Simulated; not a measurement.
# Dielectric function and optical constants of MnF2, part 2 of 2

Aim: the dielectric function of MnF2, and the optical constants that follow from it.

DFT, PBE, plane-wave PAW, default files, scalar-relativistic, independent-particle optical response without local fields.

So far: The structure; Spectrum.

In doubt: warnings of the run leave room for a lower electronic state, so energies may not be the lowest and differences between runs may mislead.

### Step 2. Spectrum (continued)

The reflectivity at normal incidence has structure finer than the step of the table below, so its rows give means over 0.5 eV, whole bins alone (the curve runs from 0 to 20 eV). Peaks (eV: height): E ∥ x or y 6.85: 13.7, 7.85: 14.5, 9.00: 14.5, 12.90: 6.90, 18.45: 6.41; E ∥ z 7.05: 17.2, 8.75: 23.3, 13.40: 8.23, 18.15: 6.05.

The reflectivity at normal incidence by photon energy; means over each step:

```
photon energy (eV)  E ∥ x or y (%)  E ∥ z (%)
               0.5            5.66       6.18
               1.0            5.76       6.28
               1.5            5.91       6.47
               2.0            6.08       6.71
               2.5            6.29       6.87
               3.0            6.69       7.03
               3.5            6.92       7.24
               4.0            6.89       7.45
               4.5            6.90       7.65
               5.0            7.12       7.99
               5.5            7.65       8.59
               6.0            8.68       9.83
               6.5            11.0       12.6
               7.0            12.8       16.4
               7.5            12.5       13.5
               8.0            13.0       13.3
               8.5            12.2       17.7
               9.0            13.2       20.8
               9.5            9.33       18.8
              10.0            6.64       8.60
              10.5            6.47       4.44
              11.0            4.91       4.15
              11.5            5.27       4.73
              12.0            5.66       5.95
              12.5            6.17       6.49
              13.0            6.64       7.27
              13.5            6.28       7.94
              14.0            5.85       7.44
              14.5            5.30       8.07
              15.0            4.03       7.07
              15.5            4.12       4.60
              16.0            4.55       4.67
              16.5            4.92       3.71
              17.0            5.32       4.72
              17.5            5.97       5.55
              18.0            6.24       5.81
              18.5            6.31       5.78
              19.0            5.92       5.07
              19.5            5.75       4.88
```

The loss function −Im 1/ε at q → 0 has structure finer than the step of the table below, so its rows give means over 0.5 eV, whole bins alone (the curve runs from 0 to 20 eV). Peaks (eV: height): E ∥ x or y 9.70: 0.400, 14.55: 0.420; E ∥ z 9.90: 0.798, 15.10: 0.562, 19.70: 0.552.

Loss function −Im 1/ε at q → 0 against energy loss; means over each step:

```
energy loss (eV)  E ∥ x or y    E ∥ z
             0.5           0        0
             1.0      1.9e-4   1.4e-4
             1.5     0.00227  0.00169
             2.0     0.00536  0.00642
             2.5     0.00800   0.0127
             3.0      0.0137   0.0177
             3.5      0.0281   0.0226
             4.0      0.0377   0.0283
             4.5      0.0403   0.0316
             5.0      0.0387   0.0321
             5.5      0.0355   0.0301
             6.0      0.0352   0.0273
             6.5      0.0405   0.0335
             7.0       0.109   0.0950
             7.5       0.126    0.150
             8.0       0.196    0.164
             8.5       0.208    0.141
             9.0       0.297    0.272
             9.5       0.369    0.406
            10.0       0.357    0.649
            10.5       0.353    0.401
            11.0       0.323    0.326
            11.5       0.280    0.268
            12.0       0.288    0.269
            12.5       0.288    0.283
            13.0       0.334    0.305
            13.5       0.362    0.357
            14.0       0.382    0.380
            14.5       0.413    0.433
            15.0       0.384    0.534
            15.5       0.326    0.467
            16.0       0.339    0.471
            16.5       0.339    0.392
            17.0       0.344    0.370
            17.5       0.383    0.422
            18.0       0.420    0.452
            18.5       0.468    0.511
            19.0       0.502    0.526
            19.5       0.532    0.535
```

Values under 1 per cm are given as 1. Table of absorption coefficient by photon energy:

```csv
photon energy (eV),E ∥ x or y (1/cm),E ∥ z (1/cm)
0,1,1
1,10.4,8.78
2,2484,3201
3,9664,13737
4,38393,30837
5,50099,46241
6,65447,56189
7,3.5e5,4.1e5
8,5.9e5,5.4e5
9,8.0e5,1.1e6
10,5.2e5,5.3e5
11,4.6e5,4.3e5
12,5.4e5,5.5e5
13,6.9e5,6.9e5
14,7.1e5,8.1e5
15,6.1e5,8.8e5
16,6.8e5,7.5e5
17,7.9e5,7.5e5
18,9.6e5,9.4e5
19,1.0e6,9.1e5
20,9.7e5,8.4e5
```

From ε follow the optical constants at some laser and lamp lines:

```
wavelength (nm)  n xy   k xy  R (%) xy     1/α xy   n z    k z  R (%) z      1/α z
           1550  1.63  0.000       5.7  over 1 mm  1.67  0.000      6.2  over 1 mm
           1064  1.64  0.001       5.8      82 µm  1.67  0.001      6.3     104 µm
            532  1.66  0.017       6.2     2.5 µm  1.71  0.027      6.8     1.6 µm
            365  1.71  0.064       6.9     456 nm  1.73  0.055      7.2     524 nm
            308  1.70  0.095       6.9     257 nm  1.75  0.077      7.5     319 nm
            248  1.72  0.099       7.1     200 nm  1.78  0.091      8.0     216 nm
            193  1.93  0.128      10.2     120 nm  2.04  0.126     11.8     122 nm
```

Rows near the edge hang on the gap, which this functional as a rule makes too small, and phonon-assisted absorption is left out.

A film 1 µm thick would pass 58 % of daylight and look yellow in transmission (x = 0.351, y = 0.364). A larger true gap would move the edge to shorter wavelengths and change the colour.

At 1064 nm the birefringence n(z) − n(x) is +0.038: the crystal is uniaxial positive at this level.

The f-sum over the summed bands holds 26.5 of the cell's 58 electrons outside the frozen cores. Up to 20 eV the strength has a mean oscillator energy of 11.1 eV, and these transitions give 76 % of ε∞ − 1 along x; the rest comes from higher ones.

### Step 3. Outcome

```yaml
electronic_dielectric_constant_eps_infinity_mean_over_x_y_and_z_by_symmetry_where_fewer_were_run_independent_particles: 2.67
absorption_onset_first_axis_alpha_over_1e4_cm_minus1_or_the_direct_gap_if_that_lies_higher: 3.01 eV
main_peak_of_im_epsilon_first_axis: 7.87 eV
photocurrent_from_vertical_transitions_in_a_film_500_nm_thick_on_a_perfect_mirror_two_passes_am1p5g_no_front_reflection_all_carriers_collected: 8.38 mA/cm²
```

In words: At this level (PBE, independent particles) MnF2 has a mean ε∞ = 2.67 and n = 1.63 at 1550 nm (E ∥ x); absorption sets in near 3.0 eV, and Im ε peaks at 7.9 eV (E ∥ x). The absorption coefficient passes 10⁴ cm⁻¹ only at 3.01 eV, 1.91 eV above the least direct gap: the lowest transitions are weak or forbidden for this polarisation, or few states take part. Distinct maxima of Im ε, read by a parabola through the highest points, lie at 7.03 eV (2.0), 7.87 eV (2.7), 8.95 eV (2.7) and 12.88 eV (1.4) for E ∥ x or y. The static values by axis are 2.63 (xy), 2.75 (z). The f-sum over the summed bands holds 26.5 of the cell's 58 electrons outside the frozen cores. Up to 20 eV the strength has a mean oscillator energy of 11.1 eV, and these transitions give 76 % of ε∞ − 1 along x; the rest comes from higher ones. A film 1 µm thick would pass 58 % of daylight and look yellow in transmission (x = 0.351, y = 0.364). A larger true gap would move the edge to shorter wavelengths and change the colour. At 1064 nm the birefringence n(z) − n(x) is +0.038: the crystal is uniaxial positive at this level. Excitons and phonon-assisted transitions are missing, and so are local fields; PBE gaps are as a rule too small, which pulls the onset down and ε∞ up. In the base run ε includes the program's bounded estimate of what the bands above those summed add. The magnetic state comes from one start and need not be the lowest.

Run time: 1.7 min on 4 threads of Intel Xeon at 2.50GHz (Skylake/Cascade Lake), shared host (SCF and optical response, PBE, spin-polarised, MnF2, 6 atoms, k-mesh 5×5×7, cutoff 420 eV, dense mesh 6×6×6).

[Logs are printed without paths, hosts, clocks, repeated set-up lines and the standing remarks that a program may print on its own settings, such as how far it seeks lower states.]

[Hosts, paths, dates, database ids (printed as entryN), source tags and the programs' standing remarks are cut or masked in the printed files.]
